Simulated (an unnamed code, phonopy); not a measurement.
Entries from a set of simulations; values are calculated unless marked as measured.

```json
{"subject": "BaTe (Fm-3m): thermal expansion under pressure", "lattice_ang": [[0.0, 3.4152, 3.4152], [3.4152, 0.0, 3.4152], [3.4152, 3.4152, 0.0]], "atoms": [["Ba", 0.0, 0.0, 0.0], ["Te", 0.5, 0.5, 0.5]], "method": "DFT RPBE, scalar-relativistic, plane waves, PAW", "program": "unnamed code and phonopy 4.10.0", "settings_of_one_run": "cutoff 487.2 eV, 8×8×8 k-mesh, fixed occupations, highest temperature 800 K, 4×4×4 q-mesh", "cost": "8 runs, 33 min in all on 4 threads of Arm Neoverse V2, shared host (the runs of this entry)", "notes": "The database entry behind the starting cell differs from later determinations by our own check (about 2.5 % short). The program’s warnings: thermal expansion settings. The study on the 4×4×4 q-mesh at 20 GPa stopped because modes went imaginary in one of its cells, a sign that the phase is near an instability or that the meshes are too coarse for it.", "results": {"settings_of_these_figures": "RPBE, 487.2 eV, k 8×8×8, q 4×4×4, 5 GPa", "volume_expansion_coefficient_at_298_k": "27.79 1e-6/K", "c_p_at_298_k": "24.77 J/mol-atom/K", "entropy_at_298_k": "48.27 J/mol-atom/K", "isothermal_bulk_modulus_at_298_k": "43.57 GPa", "grueneisen_parameter_at_298_k": "1.194", "volume_at_298_k": "40.17 Å³/atom", "principal_linear_expansion_coefficients_at_298_k": "9.263, 9.263, 9.263 1e-6/K"}}
```

[Logs are printed without paths, hosts, clocks, repeated set-up lines and the standing remarks that a program may print on its own settings, such as how far it seeks lower states.]

[Hosts, paths, dates, database ids (printed as entryN), source tags and the programs' standing remarks are cut or masked in the printed files.]

[A step with changed settings may run another functional than the one named; its input shows which.]
